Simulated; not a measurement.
# Bands by layer and vacuum level of the (111) face of fcc Pd (6-atom slab), part 2 of 3

How far below the vacuum do the levels of the (111) face of fcc Pd (6-atom slab) lie, and where along the normal do they sit? Spin–orbit coupling is left out of the bands unless a step names it.

DFT, PBEsol, plane-wave PAW, scalar-relativistic; PAW set soft_1.

So far, work function, upper face (eV): step 2 (relaxing the atoms) 5.34.

### Step 3. Bands by layer (continued)

A(k,E), top over k along the path and E. Zero: Fermi level.

Ten even steps from '_' (0.01 eV⁻¹) to '@' (4.90 eV⁻¹), each cell a mean:
```
______________________________________________::::__________
________________..__________________________..____..________
______..__________..__________..____________....____________
________..__________..______..______________..______________
________..____________........________..__..__..____________
__________..__..______......________..____....______________
____......::..__..__..______..__....__..::--==++==::..______
====------====--::----==++==------::--==####********++++====
::::::::----====----==========------==**++--::::--==----::::
==--------::--====++++++++++++++==++++++--::::::::::--::--==
..::::::::--==++**==::......::--****++--::::::::::::::==--..
****++++++==----++##%%######%%%%##**==------::::::::----==**
==--------++++++++**##@@@@@@%%**==----------::::::--------==
----======----====--::......::--==--::::......::::::::::----
++++++====++++==::______________..::--::..........::--==++++
--------==--::::--::__________..::::----==--------======----
__________........::--::::::--::....::------======--::..____
______________....__..................____........__________
__________________....________..____________________________
______________________........______________________________
____________________________________________________________
____________________________________________________________
```
Columns: k along the path (Å⁻¹) from 0 to 3.60; rows upwards: E (eV) from -7.7 to 3.7.

A(k,E), middle over k along the path and E. Zero: Fermi level.

Values in eV⁻¹, 12 rows by 16 columns, each cell a mean:
```
0.0 0.4 0.2 0.1 0.2 0.1 0.0 0.0 0.2 0.1 0.2 0.1 0.8 0.5 0.2 0.0
0.0 0.3 0.3 0.2 0.2 0.2 0.0 0.2 0.2 0.2 0.1 0.4 0.4 0.4 0.0 0.0
0.0 0.1 0.6 0.3 0.3 0.2 0.3 0.2 0.3 0.2 0.3 0.5 0.4 0.1 0.1 0.0
0.5 1.0 1.1 0.6 0.5 0.6 0.6 0.7 0.6 0.6 0.7 1.4 2.0 1.3 0.8 0.5
1.6 1.0 1.1 1.9 1.4 1.4 1.7 1.4 1.2 1.3 2.6 2.5 1.6 2.0 1.8 1.6
1.9 1.9 1.9 1.9 2.2 2.1 2.2 2.2 2.0 2.4 1.7 1.1 1.1 1.2 1.5 1.9
1.5 1.4 1.6 1.9 2.8 3.6 3.9 3.7 3.5 2.8 2.2 1.8 1.5 1.6 1.7 1.5
2.0 2.2 2.1 2.1 2.2 1.9 1.5 1.7 2.0 1.7 1.1 0.9 1.0 1.1 1.6 1.9
2.5 2.5 2.6 2.1 1.3 0.4 0.2 0.2 0.8 1.5 1.6 1.2 1.0 1.4 2.3 2.6
0.1 0.2 0.2 0.6 0.7 1.0 1.1 1.1 0.8 0.9 1.2 1.8 1.9 1.6 0.5 0.1
0.0 0.0 0.0 0.1 0.4 0.6 0.3 0.4 0.6 0.2 0.1 0.1 0.1 0.1 0.0 0.0
0.0 0.0 0.0 0.0 0.0 0.3 0.5 0.4 0.1 0.0 0.0 0.0 0.0 0.0 0.0 0.0
```
Columns: k along the path (Å⁻¹) from 0 to 3.60; rows upwards: E (eV) from -7.7 to 3.7.

Peaks of A(k,E) at the labelled points: for each region the eleven nearest the zero at most, each over 6 % of that point's highest, and the highest may be left out; weight and spread sum the levels within three half widths or 0.3 eV, so near peaks share levels. Peaks of the spectral function, the first 40 of 91 rows:

```csv
point,weight on,E (eV),A (1/eV),weight near the peak,rms spread of levels (eV)
K,total,-4.34,10.72,3,0.007
K,total,-4.02,11.12,4,0.113
K,total,-3.72,11.19,4,0.11
K,total,-3.42,8.098,4,0.151
K,total,-2.88,10.23,4,0.088
K,total,-2.28,13.29,4,0.015
K,total,-1.46,10.65,5,0.128
K,total,-1.2,8.048,5,0.128
K,total,-0.42,9.343,6,0.12
K,total,-0.2,11.18,6,0.12
K,top,-4.34,2.269,0.584,0.007
K,top,-4.02,3.678,1.18,0.087
K,top,-3.72,3.463,1.192,0.115
K,top,-3.4,3.45,0.922,0
K,top,-2.88,2.856,1.078,0.088
K,top,-2.28,6.382,1.973,0.015
K,top,-1.44,2.364,1.496,0.122
K,top,-1.2,3.4,1.496,0.122
K,top,-0.44,3.488,2.031,0.122
K,top,-0.2,3.33,2.031,0.122
K,middle,-4.34,6.178,1.831,0.008
K,middle,-4,3.761,2.171,0.137
K,middle,-3.74,4.403,2.171,0.137
K,middle,-2.88,4.512,1.843,0.088
K,middle,-1.46,6,2.007,0.065
K,middle,-0.2,4.52,1.937,0.11
Γ,total,-2.72,20.27,11,0.108
Γ,total,-2.4,15.12,7,0.141
Γ,total,-2.12,5.737,5,0.116
Γ,total,-1.26,13.82,6,0.122
Γ,total,-1,9.579,7,0.17
Γ,total,-0.8,7.179,5,0.164
Γ,total,-0.64,8.63,3,0.083
Γ,total,-0.22,8.643,4,0.093
Γ,total,-0.06,8.355,4,0.093
Γ,total,0.8,3.583,1,0
Γ,total,1.32,3.437,1,0
Γ,top,-5.66,1.172,0.423,0.121
Γ,top,-5.08,3.054,1.058,0.093
Γ,top,-2.7,6.849,4.015,0.18
```

The DOS has structure finer than the step of the table below, so its rows give means over 1 eV, whole bins alone (the curve runs from -8.88 to 4.83 eV). Peaks (eV: height): total -4.5: 11.8, -2.6: 15.5, -0.1: 16.2; Pd 4d -4.4: 11.1, -2.6: 14.8, -0.1: 15.5; Pd 5p* 1.9: 1.70, 3.0: 1.84, 3.7: 1.76, 4.5: 1.89; Pd 5s -4.8: 0.0865.

* holds the states left over by the projection beside any projected weight of its own. DOS against E, zero at the Fermi level; means over each step; values in states/eV/cell:

| E (eV) | total | Pd 4d | Pd 5p* | Pd 5s |
| --- | --- | --- | --- | --- |
| -8 | 0 | 0 | 0 | 0 |
| -7 | 0.140 | 0.00341 | 0.137 | 8.2e-6 |
| -6 | 0.605 | 0.114 | 0.490 | 9.3e-4 |
| -5 | 7.02 | 6.12 | 0.843 | 0.0603 |
| -4 | 9.90 | 9.47 | 0.399 | 0.0343 |
| -3 | 11.6 | 11.1 | 0.471 | 0.00860 |
| -2 | 12.2 | 11.5 | 0.664 | 0.00625 |
| -1 | 11.4 | 10.8 | 0.599 | 0.00573 |
| 0 | 10.3 | 9.55 | 0.749 | 0.00548 |
| 1 | 1.53 | 0.432 | 1.10 | 0.00322 |
| 2 | 1.63 | 0.242 | 1.39 | 0.00164 |
| 3 | 1.70 | 0.152 | 1.54 | 8.3e-4 |
| 4 | 1.75 | 0.0959 | 1.65 | 4.1e-4 |

This run's widths, added to any smearing of the DOS itself: Gaussian 0.3 eV, Lorentzian 0.1 eV plus 0.05 an eV of depth. Intensity against binding energy, zero at the Fermi level; values in % of the maximum within 13 eV:

```csv
binding energy (eV),21.2 eV,150 eV,1486.7 eV,8047.8 eV,9251.7 eV
-1.0,1.92,1.92,1.92,1.92,1.93
-0.5,4.26,4.27,4.26,4.27,4.27
0.0,56.5,56.3,56.5,56.6,56.6
0.5,84.5,85.3,84.1,84.1,84.1
1.0,83.6,84.5,83.1,83.1,83.1
1.5,82.6,83.1,82.4,82.5,82.5
2.0,81.9,82.8,81.4,81.5,81.5
2.5,99.8,99.8,99.7,99.8,99.8
3.0,78.8,78.3,79.2,79.3,79.3
3.5,67.3,66.9,67.5,67.7,67.7
4.0,66.2,65.9,66.5,67.0,67.1
4.5,68.4,67.4,69.2,70.6,70.9
5.0,42.6,41.5,43.5,45.2,45.6
5.5,13.6,13.2,13.8,14.9,15.2
6.0,4.60,4.56,4.62,5.33,5.47
6.5,2.42,2.41,2.41,2.88,2.97
7.0,1.50,1.49,1.49,1.73,1.78
7.5,1.03,1.02,1.03,1.11,1.13
8.0,0.772,0.765,0.777,0.813,0.820
8.5,0.607,0.602,0.611,0.634,0.639
```

Maxima picked by a test of local sharpness, so broad peaks and shoulders can be missing; peaks within 0.45 eV of a curve's cut are left out. Valence peaks, by row:

```
photon energy (eV)  binding energy (eV)  height (% of the maximum within 13 eV)  main shell  its share (%)
              21.2                 4.35                                    70.3       Pd 4d          99.63
              21.2                  2.5                                     100       Pd 4d          99.73
              21.2                  1.5                                   82.76       Pd 4d          99.66
              21.2                    1                                   83.69       Pd 4d          99.67
              21.2                 0.25                                   92.61       Pd 4d          99.69
               150                 4.35                                   69.62       Pd 4d          99.09
               150                  2.5                                     100       Pd 4d           99.6
               150                  1.5                                   83.22       Pd 4d          99.52
               150                    1                                   84.57       Pd 4d          99.54
               150                 0.25                                   92.87       Pd 4d          99.57
              1487                 4.35                                   70.89       Pd 4d          99.65
              1487                  2.5                                     100       Pd 4d           99.8
              1487                  1.5                                   82.49       Pd 4d          99.75
              1487                    1                                   83.16       Pd 4d          99.75
              1487                 0.25                                   92.43       Pd 4d          99.77
              8048                 4.35                                   71.93       Pd 4d          97.41
              8048                  2.5                                     100       Pd 4d          98.78
              8048                  1.5                                   82.61       Pd 4d           98.5
              8048                    1                                   83.18       Pd 4d          98.55
              8048                 0.25                                   92.48       Pd 4d          98.66
              9252                 4.35                                   72.19       Pd 4d          96.86
              9252                  2.5                                     100       Pd 4d          98.58
              9252                  1.5                                   82.65       Pd 4d          98.25
              9252                    1                                   83.21       Pd 4d          98.31
              9252                 0.25                                    92.5       Pd 4d          98.43
```

The planar mean, electrostatic potential oscillates, so the rows of the table below give means over windows of 2.22 Å about each position, cut where the curve ends. Its maxima inside the range that stand out by 2 % of the span (Å: eV): 7.7: 0.976, 9.8: 0.549, 12.1: 0.878, 14.4: 0.549, 16.6: 0.976. Its minima: 6.6: -19.0, 8.8: -19.2, 11.0: -19.1, 13.2: -19.1, 15.5: -19.2, 17.6: -19.0.

From the Fermi level. The planar mean, electrostatic potential by z; means over each step:

z (Å), planar mean, electrostatic potential (eV) and a bar from the least value:
```
     1.11        5.4 ##############################
     3.33        5.3 ##############################
     5.55       -3.2 ############
     7.77       -8.8 #
     9.99       -9.1 
    12.21       -8.8 #
    14.43       -9.1 
    16.65       -8.8 #
    18.87       -1.3 ################
    21.09        5.3 ##############################
    23.31        5.4 ##############################
```

Shapes are the site's partial DOS without matrix elements, which overweights lines from ligand s bands. Table of intensity, Pd L-beta2 by emission energy less the core level's binding energy, zero at the Fermi level; read off at these points:

```csv
emission energy less the core level's binding energy (eV),"intensity, Pd L-beta2 (% of the unpolarised maximum)"
-8.50,8.60
-8.00,10.5
-7.50,13.3
-7.00,17.2
-6.50,23.0
-6.00,31.5
-5.50,43.2
-5.00,56.9
-4.50,70.1
-4.00,80.8
-3.50,89.2
-3.00,95.7
-2.50,99.5
-2.28,100.0
-2.00,99.6
-1.50,96.3
-1.00,89.7
-0.50,78.7
0.00,63.1
0.50,46.2
1.00,32.5
```

Window up to 4.8 eV. Shell moments, by row:

| element | shell | occupied states an atom | centre of occupied part (eV) | rms width of occupied part (eV) | centre up to the window's top (eV) | rms width up to the window's top (eV) |
| --- | --- | --- | --- | --- | --- | --- |
| Pd | 5p* | 0.66 | -3.304 | 1.995 | 0.453 | 3.319 |
| Pd | 4d | 9.305 | -2.451 | 1.49 | -2.258 | 1.64 |

Recipe: projected DOS times atomic cross section and asymmetry factor (linear light, 0° from the polarisation), occupied states only, Fermi edge at 300 K, a Lorentzian width of 0.1 eV growing by 0.05 eV per eV of binding energy, and a resolution of 0.3 eV. Each atom is damped by exp[−depth/(λ cos θ)], θ = 0° from the normal, λ from the universal curve. Curves are cut 10 eV under the photon energy, above any shell that the free atom's threshold puts out of reach, or at the lower edge of the window: 8.9 eV at 21.2 eV, 8.9 eV at 150 eV, 8.9 eV at 1486.7 eV, 8.9 eV at 8047.8 eV and 8.9 eV at 9251.7 eV. A star in tables and legends marks shells that hold the states left over by the projection (6.5 % of the filled ones), a stand-in for orbitals that the files don't project on. Matrix elements of the solid and inelastic losses aren't modelled, nor non-dipole terms, which matter above 3 keV.

How the area divides among the shells (%):

```csv
shell,21.2 eV,150 eV,1486.7 eV,8047.8 eV,9251.7 eV
Pd 5p*,0.4,0.5,0.3,1.7,1.9
Pd 4d,99.6,99.3,99.7,97.9,97.5
```

Cross sections used, in Mb an electron:

```
 shell  21.2 eV  150 eV  1486.7 eV  8047.8 eV  9251.7 eV
Pd 5p*    0.054  0.0013     5.8e-5     1.1e-6     7.3e-7
 Pd 4d      2.7   0.037     0.0016     6.2e-6     3.6e-6
```

Regions along c: top from 14.4 to 21.7 Å, middle from 9.9 to 14.3 Å.

States with weight above 0.08 nearest the zero at K of the zone, within the window kept, -7.1 to 4.0 eV (levels that the program groups as degenerate share a row):

```
E (eV)  weight, total  weight, top  weight, middle
 -2.29           2.00         0.98            0.04
 -2.27           1.00         0.50            0.00
 -2.26           1.00         0.50            0.01
 -1.48           1.00         0.03            0.95
 -1.45           2.00         0.53            0.94
 -1.20           2.00         0.94            0.12
 -0.45           2.00         0.77            0.46
 -0.33           1.00         0.42            0.16
 -0.21           2.00         0.44            1.11
 -0.15           1.00         0.40            0.21
```

States with weight above 0.08 nearest the zero at Γ of the zone, within the window kept, -7.1 to 4.0 eV (levels that the program groups as degenerate share a row):

| E (eV) | weight, total | weight, top | weight, middle |
| --- | --- | --- | --- |
| -2.10 | 1.00 | 0.39 | 0.23 |
| -1.27 | 2.00 | 0.23 | 1.54 |
| -1.24 | 2.00 | 0.77 | 0.47 |
| -1.00 | 2.00 | 0.83 | 0.33 |
| -0.81 | 1.00 | 0.33 | 0.35 |
| -0.63 | 2.00 | 0.59 | 0.81 |
| -0.23 | 2.00 | 0.95 | 0.11 |
| -0.04 | 2.00 | 0.65 | 0.69 |
| 0.80 | 1.00 | 0.46 | 0.08 |
| 1.31 | 1.00 | 0.40 | 0.19 |

States with weight above 0.08 nearest the zero at M of the zone, within the window kept, -7.1 to 4.0 eV (levels that the program groups as degenerate share a row):

```
E (eV)  weight, total  weight, top  weight, middle
 -0.39           1.00         0.46            0.08
 -0.31           1.00         0.34            0.32
 -0.10           1.00         0.29            0.41
 -0.04           1.00         0.12            0.76
  0.01           1.00         0.30            0.40
  0.05           1.00         0.30            0.41
  0.09           1.00         0.38            0.23
  0.19           1.00         0.23            0.53
  0.33           1.00         0.50            0.00
  0.34           1.00         0.47            0.06
```

The largest force component on a free atom is 0.008 eV/Å, so the atoms are at rest for these settings too. At the Fermi level the DOS is 14.48 states/eV a cell, and on the broadened curves Pd 4d holds 94 % of the total there.

Measured cost: 15 s on 4 threads of Arm Neoverse V1, shared host (SCF, states at listed k-points and DOS, PBEsol, Pd, 6 atoms, k-mesh 18×18×1, cutoff 420 eV).

(Part 2 of 3 ends here.)

[Logs are printed without paths, hosts, clocks, repeated set-up lines and the standing remarks that a program may print on its own settings, such as how far it seeks lower states.]

[Hosts, paths, dates, database ids (printed as entryN), source tags and the programs' standing remarks are cut or masked in the printed files.]

[Maps of the electrostatic potential energy from the program leave out the sawtooth potential of an applied field or a dipole correction, so their vacuum need not be flat; work functions include it.]
